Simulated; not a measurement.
# Ca2RuO4: the spin model worked by hand

The couplings of Ca2RuO4 come from one DFT run. What ordering temperature do they give in mean field, and can the program's values be reproduced by hand?

Method: PBEsol with U = 2 eV on Ru d; plane-wave spin-polarised DFT, collinear, default PAW files, exchange couplings from one run's states.

Experimental background.

For Ca2RuO4, orthorhombic S-Pbca layered perovskite (stoichiometric floating-zone single crystal), “Filling Control of the Mott Insulator Ca2RuO4” (2000, arxiv:cond-mat/0008331) gives, by SQUID dc magnetization: ordering temperature (Neel temperature of canted antiferromagnetic order) 113 K.

In doubt: warnings of the run leave room for a lower electronic state (in some of the runs), so energies may not be the lowest and differences between runs may mislead; couplings from runs with rigid moments are approximate, which bears on exchange couplings and what follows from them.

## Step 1: The structure

It takes space group Pbca (No. 61, orthorhombic). The conventional cell has a = 5.394 Å, b = 5.600 Å, c = 11.765 Å, α = 90.00°, β = 90.00°, γ = 90.00°. Ca has 6 O at 2.29 to 2.59 Å nearest. Ru has 6 O at 1.97 to 2.02 Å nearest. Nearest to O lie 2 Ru at 2.00 to 2.02 Å and 3 Ca at 2.29 to 2.59 Å. Nearest to O lie 1 Ru at 1.97 Å and 3 Ca at 2.29 to 2.40 Å. Farther neighbours and most contacts between anions are not listed.

## Step 2: What the run gave

The input, input.yaml:

```yaml
crystal:
  lattice:
    - [5.3945, 0.0, 0.0]
    - [0.0, 5.5999, 0.0]
    - [0.0, 0.0, 11.7653]
  atoms:
    - { symbol: Ca, position: [0.0042, 0.0559, 0.3524] }
    - { symbol: Ca, position: [0.4958, 0.9441, 0.8524] }
    - { symbol: Ca, position: [0.5042, 0.4441, 0.6476] }
    - { symbol: Ca, position: [0.9958, 0.5559, 0.1476] }
    - { symbol: Ca, position: [0.9958, 0.9441, 0.6476] }
    - { symbol: Ca, position: [0.5042, 0.0559, 0.1476] }
    - { symbol: Ca, position: [0.4958, 0.5559, 0.3524] }
    - { symbol: Ca, position: [0.0042, 0.4441, 0.8524] }
    - { symbol: Ru, position: [0.0, 0.0, 0.0], spin: 1.0 }
    - { symbol: Ru, position: [0.5, 0.0, 0.5], spin: -1.0 }
    - { symbol: Ru, position: [0.5, 0.5, 0.0], spin: -1.0 }
    - { symbol: Ru, position: [0.0, 0.5, 0.5], spin: 1.0 }
    - { symbol: O, position: [0.1961, 0.3018, 0.0264] }
    - { symbol: O, position: [0.3039, 0.6982, 0.5264] }
    - { symbol: O, position: [0.6961, 0.1982, 0.9736] }
    - { symbol: O, position: [0.8039, 0.8018, 0.4736] }
    - { symbol: O, position: [0.8039, 0.6982, 0.9736] }
    - { symbol: O, position: [0.6961, 0.3018, 0.4736] }
    - { symbol: O, position: [0.3039, 0.8018, 0.0264] }
    - { symbol: O, position: [0.1961, 0.1982, 0.5264] }
    - { symbol: O, position: [0.9327, 0.9782, 0.1645] }
    - { symbol: O, position: [0.5673, 0.0218, 0.6645] }
    - { symbol: O, position: [0.4327, 0.5218, 0.8355] }
    - { symbol: O, position: [0.0673, 0.4782, 0.3355] }
    - { symbol: O, position: [0.0673, 0.0218, 0.8355] }
    - { symbol: O, position: [0.4327, 0.9782, 0.3355] }
    - { symbol: O, position: [0.5673, 0.4782, 0.1645] }
    - { symbol: O, position: [0.9327, 0.5218, 0.6645] }
magnetization:
  spin_polarized: true
kpoints:
  mp_grid: { grid: [4, 4, 2] }
  band_path:
    path:
      - [0.0, 0.0, 0.0]
      - [0.5, 0.0, 0.0]
      - [0.5, 0.5, 0.0]
      - [0.0, 0.0, 0.0]
      - [0.0, 0.0, 0.5]
      - [0.5, 0.5, 0.5]
      - [0.0, 0.5, 0.0]
    npoints: 11
hamiltonian:
  xc: pbesol
  hubbard:
    sites: [{ species: Ru, l: d, u_eff: 2.0, starting_ns: occupation_matrices }]
scf:
  occupations: { method: fermi_dirac, width: 0.1 }
  lower_state_search: "off"
output:
  write_bands: true
  eigenstates:
    nscf_kmesh: { grid: [6, 6, 4] }
    top_band: c180
    exchange_couplings: { magnetic: [{ species: Ru }] }
checkpoint:
  read: ground.run
```

Started as:

```bash
> dft run input.yaml --threads 32 --pin off --max-ram 92160MiB --backend cuda --events-out ev --progress --plain --runs-dir out --max-vram 78GiB
```

Numbers of over 12 decimals in the logs are rounded to 6 here.

Log:

```text
[...]
k-point 17 ↓: bands = ["-63.8261", "-63.8261", "-62.7875", "-62.7875", "-34.3525", "-34.3525", "-33.6404", "-33.6404", "-33.6030", "-33.6030", "-32.9660", "-32.9660", "-32.7058", "-32.7058", "-32.6827", "-32.6827", "-28.7557", "-28.7557", "-28.7528", "-28.7528", "-28.7459", "-28.7459", "-28.7428", "-28.7428", "-10.5287", "-10.5287", "-10.5100", "-10.5100", "-10.4483", "-10.4483", "-10.4310", "-10.4310", "-10.0667", [...]
Occupation matrices written to <dir>
[key lines of the parts left out:]
SCF converged after 15 iterations
```

Wall time 2.1 min (1 × NVIDIA GB200 with 32 threads of Arm Neoverse V2, shared host); peak memory 8.4 GiB; 12 min of CPU time.

This run about the antiferromagnetic state, at constrained moments, gave the couplings below. The convention is E = −Σ J_ij e_i·e_j over ordered pairs of unit vectors, so every pair counts twice and J > 0 favours parallel moments. The Ru atoms that carry the moments see the same couplings, so one of them stands for all; s is +1 for neighbours whose moment is parallel in this state and −1 for opposed ones.

| distance (Å) | neighbours z | s | J (meV) |
| --- | --- | --- | --- |
| 3.89 | 4 | -1 | -5 |
| 5.39 | 2 | +1 | -0.23 |
| 5.60 | 2 | +1 | -0.287 |
| 6.47 | 4 | -1 | -0.215 |

Shells beyond 6.47 Å are left out: from this cut on the running sum stays, over the next shells, within 2.5 % of the sum out to 10.8 Å, so closeness to the program's value is partly built in; the exercise shows the formula.

## Step 3: Mean-field temperature

Replace the neighbours of one spin by their thermal mean, ⟨e_j⟩ = s_j m ẑ. Since each pair enters the energy twice, the spin feels E = −h e_z with h = 2 J₀ m and J₀ = Σ z s J. A classical unit vector in this field has m = L(h/k_BT), and the Langevin function starts as L(x) ≈ x/3. A solution with m ≠ 0 first appears where 2 J₀/(3 k_BT) = 1.

| distance (Å) | z × s × J | term (meV) | running J₀ (meV) | 2 J₀/3k_B (K) |
| --- | --- | --- | --- | --- |
| 3.89 | 4 × (-1) × (-5) | 20 | 20 | 155 |
| 5.39 | 2 × (+1) × (-0.23) | -0.46 | 19.5 | 151 |
| 5.60 | 2 × (+1) × (-0.287) | -0.574 | 19.0 | 147 |
| 6.47 | 4 × (-1) × (-0.215) | 0.86 | 19.8 | 153 |

With k_B = 0.08617 meV/K: T = 2 × 19.83 / (3 × 0.08617) = 153 K. The program, summing all shells, gives 151 K.

## Step 4: A check against total energies

The energy of a collinear order is −Σ z s J a spin, with the signs s of that order. Summed by program over every pair out to 10.8 Å, against the free energies of self-consistent runs at a smearing of 0.1 eV (meV a magnetic atom, above «antiferro +−−+»; q in fractions of the reciprocal vectors of the smallest cell):

| typed order | from the couplings | self-consistent | largest moment (μB) |
| --- | --- | --- | --- |
| antiferro ++−− | 0.573 | 0.468 | 1.04 |
| ferri +++− | 20.3 | 10.4 | 1.07 |
| antiferro +−+− | 39.0 | 20.4 | 1.07 |
| ferro ++++ | 41.6 | 22.9 | 1.07 |

## Step 5: What came out

```
J₀ from the table                     : 19.8 meV
mean-field temperature by hand        : 153 K
mean-field temperature of the program : 151 K
```

The table gives J₀ = 19.8 meV and a mean-field temperature of 153 K, 1.4 % from the program's value. Summed by distance, the neighbours at 3.89 Å support the order most, with 20 meV. The negative terms, 2 of 4, work against the order and lower J₀ by 1.03 meV together. The couplings miss the energies of the other orders by up to 94 %; leaving out the last 1 Å of pairs moves the sums by up to 0.0150 meV. Fluctuations lower the estimate: 66.9 K by Tyablikov, against 151 K in mean field. Possible causes of the miss against experiment: the U used is a customary value (see the range over U); classical spins order lower than quantum ones.

Caveats: The temperatures are classical; the common factor (S+1)/S = 2 would raise each of them, so which level comes nearest to experiment can rest on a cancellation. In sibling runs with other settings (the kind of rotation, the Hubbard U and the functional; 5 of 5 at rigid moments) the mean-field temperature, where this order stays the lowest by its couplings, runs from 126 to 193 K; it is not, or not firmly, in 1 (U = 0). This exercise is set only for crystals whose listed pairs give the program's mean-field value within 4 %, so that agreement is no test of the method. Temperatures are for classical spins of fixed length. The cell is a database entry; whether it is the phase that this substance takes at low temperature was not checked, so the results belong to this structure alone. The self-consistent state leaves out spin–orbit coupling, though moments sit on 4d or 5d atoms. The program's own search for lower states was off in the run that this rests on.

Comparison with the measured values:

| quantity | measured | mean field, by hand | Tyablikov |
| --- | --- | --- | --- |
| ordering temperature (K) | 113 | 153 (+35.7 %) | 67 (-40.8 %) |

Measured values from arxiv:cond-mat/0008331 (2000).

Verdict: For the ordering temperature, of the levels listed nearest comes mean field, by hand (+35.7 %) and farthest Tyablikov (-40.8 %). No cell relaxation is part of this session.

[Logs and program files are shortened in this print: banners, set-up blocks, solver, clock and traceback lines can be left out without a mark of their own.]

[Logs are printed without paths, hosts, clocks, repeated set-up lines and the standing remarks that a program may print on its own settings, such as how far it seeks lower states.]

[Hosts, paths, dates, database ids (printed as entryN), source tags and the programs' standing remarks are cut or masked in the printed files.]

[Where a cell is said to come from a database of computed structures, the database is the Materials Project.]
